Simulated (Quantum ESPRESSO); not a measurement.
**Magnetic state of CaMn2P2 from several starts**

Wanted: the moments of CaMn2P2 and the energy of each order that was tried.

Method: PBEsol; plane waves with GBRV 1.5 PBEsol potentials, no spin-orbit coupling, in Quantum ESPRESSO 7.5.

## 1. The starting structure

It takes space group P-3m1 (No. 164, trigonal). Conventional cell: a = 3.795 Å, b = 3.795 Å, c = 6.782 Å, α = 90.00°, β = 90.00°, γ = 120.00°. Nearest to Ca lie 6 P at 2.91 Å. Nearest to Mn lie 4 P at 2.27 to 2.30 Å. Nearest to P lie 4 Mn at 2.27 to 2.30 Å and 3 Ca at 2.91 Å. Farther neighbours are not listed.

The cell comes from Materials Project 2023-11-01, a database of computed structures, and need not be the stable phase.

## 2. Run 1, typed as ferro ++

The signs are those of the starting moments on the seeded atoms, the atoms that are given a moment.

The input, pw.in:

```
&CONTROL
  calculation = 'scf'
  prefix = 'pwscf'
  outdir = './tmp'
  pseudo_dir = './pseudo'
  disk_io = 'nowf'
/
&SYSTEM
  ibrav = 0
  celldm(1) = 8
  nat = 5
  ntyp = 3
  ecutwfc = 40
  ecutrho = 280
  nbnd = 38
  occupations = 'smearing'
  smearing = 'fd'
  degauss = 0.00734986
  nspin = 2
  starting_magnetization(1) = 0
  starting_magnetization(2) = 0.2333
  starting_magnetization(3) = 0
/
&ELECTRONS
  conv_thr = 1d-08
  electron_maxstep = 150
  mixing_beta = 0.3
/
ATOMIC_SPECIES
Ca     40.0780 ca_pbesol_v1.uspp.F.UPF
Mn     54.9380 mn_pbesol_v1.5.uspp.F.UPF
P      30.9738 p_pbesol_v1.5.uspp.F.UPF
CELL_PARAMETERS alat
   0.8963336499612    0.0000000000000    0.0000000000000
  -0.4481668249806    0.7762477111383    0.0000000000000
   0.0000000000000    0.0000000000000    1.6019548509155
ATOMIC_POSITIONS crystal
Ca      0.0000000000    0.0000000000    0.0000000000
Mn      0.3333333300    0.6666666700    0.6166500000
Mn      0.6666666700    0.3333333300    0.3833500000
P       0.6666666700    0.3333333300    0.7180050000
P       0.3333333300    0.6666666700    0.2819950000
K_POINTS automatic
8 8 4 0 0 0
```

Launch:

```sh
$ OMP_NUM_THREADS=1 mpirun -n 4 pw.x -nk 4 -in pw.in > pw.out
```

Log:

```text
Program PWSCF v.7.5 starts

     Message from routine setup:
     using ibrav=0 with symmetry is DISCOURAGED, use correct ibrav instead

     K-points division:     npool     =       4
     Subspace diagonalization in iterative solution of the eigenvalue problem:

     G-vector sticks info
     --------------------
     sticks:   dense  smooth     PW     G-vecs:    dense   smooth      PW
     Sum        1003     571    163                44991    19485    3191

     Using Slab Decomposition

     bravais-lattice index     =            0
     lattice parameter (alat)  =       8.0000  a.u.
     unit-cell volume          =     570.6769 (a.u.)^3
     number of atoms/cell      =            5
     number of atomic types    =            3
     number of electrons       =        50.00
     number of Kohn-Sham states=           38
     kinetic-energy cutoff     =      40.0000  Ry
     charge density cutoff     =     280.0000  Ry
     scf convergence threshold =      1.0E-08
     mixing beta               =       0.3000
     number of iterations used =            8  plain     mixing
     Exchange-correlation= SLA  PW   PSX  PSC
                           (   1   4  10   8   0   0   0)

     celldm(1)=   8.000000  celldm(2)=   0.000000  celldm(3)=   0.000000
     celldm(4)=   0.000000  celldm(5)=   0.000000  celldm(6)=   0.000000

     crystal axes: (cart. coord. in units of alat)
               a(1) = (   0.896334   0.000000   0.000000 )
               a(2) = (  -0.448167   0.776248   0.000000 )
               a(3) = (   0.000000   0.000000   1.601955 )

     reciprocal axes: (cart. coord. in units 2 pi/alat)
               b(1) = (  1.115656  0.644124 -0.000000 )
               b(2) = (  0.000000  1.288249  0.000000 )
               b(3) = (  0.000000 -0.000000  0.624237 )

     PseudoPot. # 1 for Ca read from file:
     ca_pbesol_v1.uspp.F.UPF
     Pseudo is Ultrasoft + core correction, Zval = 10.0
     Generated by new atomic code, or converted to UPF format
     Using radial grid of  845 points,  6 beta functions with:
                l(1) =   0
                l(2) =   0
                l(3) =   1
                l(4) =   1
                l(5) =   2
                l(6) =   2
     Q(r) pseudized with  8 coefficients,  rinner =    1.500   1.500   1.500
                                                       1.500   1.500

     PseudoPot. # 2 for Mn read from file:
     mn_pbesol_v1.5.uspp.F.UPF
     Pseudo is Ultrasoft + core correction, Zval = 15.0
     Generated by new atomic code, or converted to UPF format
     Using radial grid of  859 points,  6 beta functions with:
                l(1) =   0
                l(2) =   0
                l(3) =   1
                l(4) =   1
                l(5) =   2
                l(6) =   2
     Q(r) pseudized with  8 coefficients,  rinner =    0.950   0.950   0.950
                                                       0.950   0.950

     PseudoPot. # 3 for P  read from file:
     p_pbesol_v1.5.uspp.F.UPF
     Pseudo is Ultrasoft + core correction, Zval =  5.0
     Generated by new atomic code, or converted to UPF format
     Using radial grid of  903 points,  6 beta functions with:
                l(1) =   0
                l(2) =   0
                l(3) =   1
                l(4) =   1
                l(5) =   2
                l(6) =   2
     Q(r) pseudized with  8 coefficients,  rinner =    1.300   1.300   1.300
                                                       1.300   1.300

     atomic species   valence    mass     pseudopotential
     Ca               10.00    40.07800     Ca( 1.00)
     Mn               15.00    54.93800     Mn( 1.00)
     P                 5.00    30.97380     P ( 1.00)

     Starting magnetic structure
     atomic species   magnetization
     Ca              0.000
     Mn              0.233
     P               0.000

     12 Sym. Ops., with inversion, found

   Cartesian axes

     site n.     atom                  positions (alat units)
         1        Ca     tau(   1) = (   0.0000000   0.0000000   0.0000000  )
         2        Mn     tau(   2) = (  -0.0000000   0.5174985   0.9878455  )
         3        Mn     tau(   3) = (   0.4481668   0.2587492   0.6141094  )
         4        P      tau(   4) = (   0.4481668   0.2587492   1.1502116  )
         5        P      tau(   5) = (  -0.0000000   0.5174985   0.4517433  )

     number of k points=    35  Fermi-Dirac smearing, width (Ry)=  0.0073
                       cart. coord. in units 2pi/alat
        k(    1) = (   0.0000000   0.0000000   0.0000000), wk =   0.0039062
        k(    2) = (   0.0000000   0.0000000   0.1560593), wk =   0.0078125
        k(    3) = (   0.0000000   0.0000000  -0.3121187), wk =   0.0039062
        k(    4) = (   0.0000000   0.1610311   0.0000000), wk =   0.0234375
        k(    5) = (   0.0000000   0.1610311   0.1560593), wk =   0.0234375
        [... 30 further k-points ...]

     Dense  grid:    44991 G-vectors     FFT dimensions: (  40,  40,  72)

     Smooth grid:    19485 G-vectors     FFT dimensions: (  30,  30,  54)

     Check: negative core charge=   -0.000031
     Generating pointlists ...
     new r_m :   0.2834 (alat units)  2.2669 (a.u.) for type    1
     new r_m :   0.2211 (alat units)  1.7691 (a.u.) for type    2
     new r_m :   0.2211 (alat units)  1.7691 (a.u.) for type    3

     Initial potential from superposition of free atoms

     starting charge      48.9944, renormalised to      50.0000
     Starting wfcs are   44 randomized atomic wfcs

     Self-consistent Calculation

     iteration #  1     ecut=    40.00 Ry     beta= 0.30
     Davidson diagonalization with overlap
     ethr =  1.00E-02,  avg # of iterations =  3.7

     total energy              =    -527.77059810 Ry
     estimated scf accuracy    <       1.79361340 Ry

     total magnetization       =     4.35 Bohr mag/cell
     absolute magnetization    =     4.79 Bohr mag/cell

     iteration #  2     ecut=    40.00 Ry     beta= 0.30
     Davidson diagonalization with overlap
     ethr =  3.59E-03,  avg # of iterations =  2.5

     total energy              =    -527.93447449 Ry
     estimated scf accuracy    <       1.82143417 Ry

     total magnetization       =     4.39 Bohr mag/cell
     absolute magnetization    =     4.98 Bohr mag/cell

     iteration #  3     ecut=    40.00 Ry     beta= 0.30
     Davidson diagonalization with overlap
     ethr =  3.59E-03,  avg # of iterations =  1.1

     total energy              =    -528.18584750 Ry
     estimated scf accuracy    <       0.24535584 Ry

     total magnetization       =     4.58 Bohr mag/cell
     absolute magnetization    =     5.13 Bohr mag/cell

     [... further iterations left out ...]

     iteration # 11     ecut=    40.00 Ry     beta= 0.30
     Davidson diagonalization with overlap
     ethr =  5.48E-09,  avg # of iterations =  2.9

     total energy              =    -528.22295596 Ry
     estimated scf accuracy    <       0.00000132 Ry

     total magnetization       =     3.80 Bohr mag/cell
     absolute magnetization    =     4.30 Bohr mag/cell

     iteration # 12     ecut=    40.00 Ry     beta= 0.30
     Davidson diagonalization with overlap
     ethr =  2.65E-09,  avg # of iterations =  2.0

     total energy              =    -528.22295640 Ry
     estimated scf accuracy    <       0.00000010 Ry

     total magnetization       =     3.80 Bohr mag/cell
     absolute magnetization    =     4.30 Bohr mag/cell

     iteration # 13     ecut=    40.00 Ry     beta= 0.30
     Davidson diagonalization with overlap
     ethr =  2.09E-10,  avg # of iterations =  2.6

     total energy              =    -528.22295646 Ry
     estimated scf accuracy    <       0.00000004 Ry

     total magnetization       =     3.80 Bohr mag/cell
     absolute magnetization    =     4.30 Bohr mag/cell

     iteration # 14     ecut=    40.00 Ry     beta= 0.30
     Davidson diagonalization with overlap
     ethr =  7.27E-11,  avg # of iterations =  2.8

     Magnetic moment per site  (integrated on atomic sphere of radius R)
     atom   1 (R=0.283)  charge=  8.3566  magn= -0.0039
     atom   2 (R=0.221)  charge= 12.8521  magn=  1.8286
     atom   3 (R=0.221)  charge= 12.8521  magn=  1.8286
     atom   4 (R=0.221)  charge=  2.6789  magn= -0.0751
     atom   5 (R=0.221)  charge=  2.6789  magn= -0.0751

     End of self-consistent calculation

     [... lines left out ...]
     the Fermi energy is    10.8977 ev

!    total energy              =    -528.22295650 Ry
     estimated scf accuracy    <          3.2E-09 Ry
     smearing contrib. (-TS)   =      -0.00826403 Ry
     internal energy E=F+TS    =    -528.21469246 Ry

     The total energy is F=E-TS. E is the sum of the following terms:
     one-electron contribution =    -340.19281451 Ry
     hartree contribution      =     188.49803076 Ry
     xc contribution           =     -76.34880108 Ry
     ewald contribution        =    -300.17110763 Ry

     total magnetization       =     3.80 Bohr mag/cell
     absolute magnetization    =     4.30 Bohr mag/cell

     convergence has been achieved in  14 iterations

=------------------------------------------------------------------------------=
   JOB DONE.
=------------------------------------------------------------------------------=
```

Run time: 48 s. Hardware: 4 MPI ranks of Arm Neoverse V1, shared host; peak memory 0.54 GiB; 3.2 min of CPU time.

Spin moment in the atom's sphere by atom:

| atom | spin moment in the atom's sphere (μB) |
| --- | --- |
| Ca1 | 0.00 |
| Mn2 | 1.83 |
| Mn3 | 1.83 |
| P4 | -0.08 |
| P5 | -0.08 |

This step gave:

```
smearing term TS       : 0.1124 eV
magnetization          : 3.797 μB
absolute magnetization : 4.298 μB
final state            : ferromagnetic
```

## 3. Run 2 (antiferro +−)

pw.in, as its differences from that of step 2:

```diff
@@ -11,6 +11,6 @@
   nat = 5
-  ntyp = 3
+  ntyp = 4
   ecutwfc = 40
   ecutrho = 280
-  nbnd = 38
+  nbnd = 34
   occupations = 'smearing'
@@ -21,3 +21,4 @@
   starting_magnetization(2) = 0.2333
-  starting_magnetization(3) = 0
+  starting_magnetization(3) = -0.2333
+  starting_magnetization(4) = 0
 /
@@ -30,3 +31,4 @@
 Ca     40.0780 ca_pbesol_v1.uspp.F.UPF
-Mn     54.9380 mn_pbesol_v1.5.uspp.F.UPF
+Mn1    54.9380 mn_pbesol_v1.5.uspp.F.UPF
+Mn2    54.9380 mn_pbesol_v1.5.uspp.F.UPF
 P      30.9738 p_pbesol_v1.5.uspp.F.UPF
@@ -38,4 +40,4 @@
 Ca      0.0000000000    0.0000000000    0.0000000000
-Mn      0.3333333300    0.6666666700    0.6166500000
-Mn      0.6666666700    0.3333333300    0.3833500000
+Mn1     0.3333333300    0.6666666700    0.6166500000
+Mn2     0.6666666700    0.3333333300    0.3833500000
 P       0.6666666700    0.3333333300    0.7180050000
```

Log:

```text
[banner, memory and clock lines left out]
Program PWSCF v.7.5 starts

     Message from routine setup:
     using ibrav=0 with symmetry is DISCOURAGED, use correct ibrav instead

     bravais-lattice index     =            0
     lattice parameter (alat)  =       8.0000  a.u.
     unit-cell volume          =     570.6769 (a.u.)^3
     number of atoms/cell      =            5
     number of atomic types    =            4
     number of electrons       =        50.00
     number of Kohn-Sham states=           34
     kinetic-energy cutoff     =      40.0000  Ry
     charge density cutoff     =     280.0000  Ry
     scf convergence threshold =      1.0E-08
     mixing beta               =       0.3000
     number of iterations used =            8  plain     mixing
     Exchange-correlation= SLA  PW   PSX  PSC
                           (   1   4  10   8   0   0   0)

     celldm(1)=   8.000000  celldm(2)=   0.000000  celldm(3)=   0.000000
     celldm(4)=   0.000000  celldm(5)=   0.000000  celldm(6)=   0.000000

     crystal axes: (cart. coord. in units of alat)
               a(1) = (   0.896334   0.000000   0.000000 )
               a(2) = (  -0.448167   0.776248   0.000000 )
               a(3) = (   0.000000   0.000000   1.601955 )

     reciprocal axes: (cart. coord. in units 2 pi/alat)
               b(1) = (  1.115656  0.644124 -0.000000 )
               b(2) = (  0.000000  1.288249  0.000000 )
               b(3) = (  0.000000 -0.000000  0.624237 )

     PseudoPot. # 1 for Ca read from file:
     ca_pbesol_v1.uspp.F.UPF
     Pseudo is Ultrasoft + core correction, Zval = 10.0

     PseudoPot. # 2 for Mn read from file:
     mn_pbesol_v1.5.uspp.F.UPF
     Pseudo is Ultrasoft + core correction, Zval = 15.0

     PseudoPot. # 3 for Mn read from file:
     mn_pbesol_v1.5.uspp.F.UPF
     Pseudo is Ultrasoft + core correction, Zval = 15.0

     PseudoPot. # 4 for P  read from file:
     p_pbesol_v1.5.uspp.F.UPF
     Pseudo is Ultrasoft + core correction, Zval =  5.0

     atomic species   valence    mass     pseudopotential
     Ca               10.00    40.07800     Ca( 1.00)
     Mn1              15.00    54.93800     Mn( 1.00)
     Mn2              15.00    54.93800     Mn( 1.00)
     P                 5.00    30.97380     P ( 1.00)

     Starting magnetic structure
     atomic species   magnetization
     Ca              0.000
     Mn1             0.233
     Mn2            -0.233
     P               0.000

      6 Sym. Ops. (no inversion) found

   Cartesian axes

     site n.     atom                  positions (alat units)
         1        Ca     tau(   1) = (   0.0000000   0.0000000   0.0000000  )
         2        Mn1    tau(   2) = (  -0.0000000   0.5174985   0.9878455  )
         3        Mn2    tau(   3) = (   0.4481668   0.2587492   0.6141094  )
         4        P      tau(   4) = (   0.4481668   0.2587492   1.1502116  )
         5        P      tau(   5) = (  -0.0000000   0.5174985   0.4517433  )

     number of k points=    35  Fermi-Dirac smearing, width (Ry)=  0.0073
                       cart. coord. in units 2pi/alat
        k(    1) = (   0.0000000   0.0000000   0.0000000), wk =   0.0039062
        k(    2) = (   0.0000000   0.0000000   0.1560593), wk =   0.0078125
        k(    3) = (   0.0000000   0.0000000  -0.3121187), wk =   0.0039062
        k(    4) = (   0.0000000   0.1610311   0.0000000), wk =   0.0234375
        k(    5) = (   0.0000000   0.1610311   0.1560593), wk =   0.0234375
        [... 30 further k-points ...]

     Dense  grid:    44991 G-vectors     FFT dimensions: (  40,  40,  72)

     Smooth grid:    19485 G-vectors     FFT dimensions: (  30,  30,  54)

     Check: negative core charge=   -0.000031
     Generating pointlists ...
     new r_m :   0.2834 (alat units)  2.2669 (a.u.) for type    1
     new r_m :   0.2211 (alat units)  1.7691 (a.u.) for type    2
     new r_m :   0.2211 (alat units)  1.7691 (a.u.) for type    3
     new r_m :   0.2211 (alat units)  1.7691 (a.u.) for type    4

     Initial potential from superposition of free atoms

     starting charge      48.9944, renormalised to      50.0000
     Starting wfcs are   44 randomized atomic wfcs

     Self-consistent Calculation

     iteration #  1     ecut=    40.00 Ry     beta= 0.30
     Davidson diagonalization with overlap
     ethr =  1.00E-02,  avg # of iterations =  2.8

     total energy              =    -527.89207567 Ry
     estimated scf accuracy    <       1.49046577 Ry

     total magnetization       =     0.00 Bohr mag/cell
     absolute magnetization    =     5.71 Bohr mag/cell

     iteration #  2     ecut=    40.00 Ry     beta= 0.30
     Davidson diagonalization with overlap
     ethr =  2.98E-03,  avg # of iterations =  2.5

     total energy              =    -528.03884021 Ry
     estimated scf accuracy    <       1.05346277 Ry

     total magnetization       =     0.00 Bohr mag/cell
     absolute magnetization    =     5.44 Bohr mag/cell

     [... further iterations left out ...]

     iteration # 15     ecut=    40.00 Ry     beta= 0.30
     Davidson diagonalization with overlap
     ethr =  2.21E-10,  avg # of iterations =  3.4

     total energy              =    -528.22412537 Ry
     estimated scf accuracy    <       0.00000002 Ry

     total magnetization       =     0.00 Bohr mag/cell
     absolute magnetization    =     5.44 Bohr mag/cell

     iteration # 16     ecut=    40.00 Ry     beta= 0.30
     Davidson diagonalization with overlap
     ethr =  3.59E-11,  avg # of iterations =  3.9

     Magnetic moment per site  (integrated on atomic sphere of radius R)
     atom   1 (R=0.283)  charge=  8.3529  magn= -0.0000
     atom   2 (R=0.221)  charge= 12.8471  magn=  2.3014
     atom   3 (R=0.221)  charge= 12.8471  magn= -2.3014
     atom   4 (R=0.221)  charge=  2.6966  magn= -0.0228
     atom   5 (R=0.221)  charge=  2.6966  magn=  0.0228

     End of self-consistent calculation

     [... lines left out ...]
     the Fermi energy is    10.9682 ev

!    total energy              =    -528.22412542 Ry
     estimated scf accuracy    <          4.1E-09 Ry
     smearing contrib. (-TS)   =      -0.00925969 Ry
     internal energy E=F+TS    =    -528.21486572 Ry

     The total energy is F=E-TS. E is the sum of the following terms:
     one-electron contribution =    -340.11181227 Ry
     hartree contribution      =     188.53308239 Ry
     xc contribution           =     -76.46502821 Ry
     ewald contribution        =    -300.17110763 Ry

     total magnetization       =     0.00 Bohr mag/cell
     absolute magnetization    =     5.44 Bohr mag/cell

     convergence has been achieved in  16 iterations
```

The job ended after 52 s (4 MPI ranks; peak memory 0.55 GiB; 3.5 min of CPU time).

Spin moment in the atom's sphere by atom:

| atom | spin moment in the atom's sphere (μB) |
| --- | --- |
| Ca1 | 0.00 |
| Mn2 | 2.30 |
| Mn3 | -2.30 |
| P4 | -0.02 |
| P5 | 0.02 |

This step gave:

- smearing term TS: 0.1260 eV
- magnetization: 0 μB
- absolute magnetization: 5.437 μB
- final state: antiferromagnetic

[end of part 1 of 2]

[Logs and program files are shortened in this print: banners, set-up blocks, solver, clock and traceback lines can be left out without a mark of their own.]

[Logs are printed without paths, hosts, clocks, repeated set-up lines and the standing remarks that a program may print on its own settings, such as how far it seeks lower states.]

[Hosts, paths, dates, database ids (printed as entryN), source tags and the programs' standing remarks are cut or masked in the printed files.]

[Where a cell is said to come from a database of computed structures, the database is the Materials Project.]
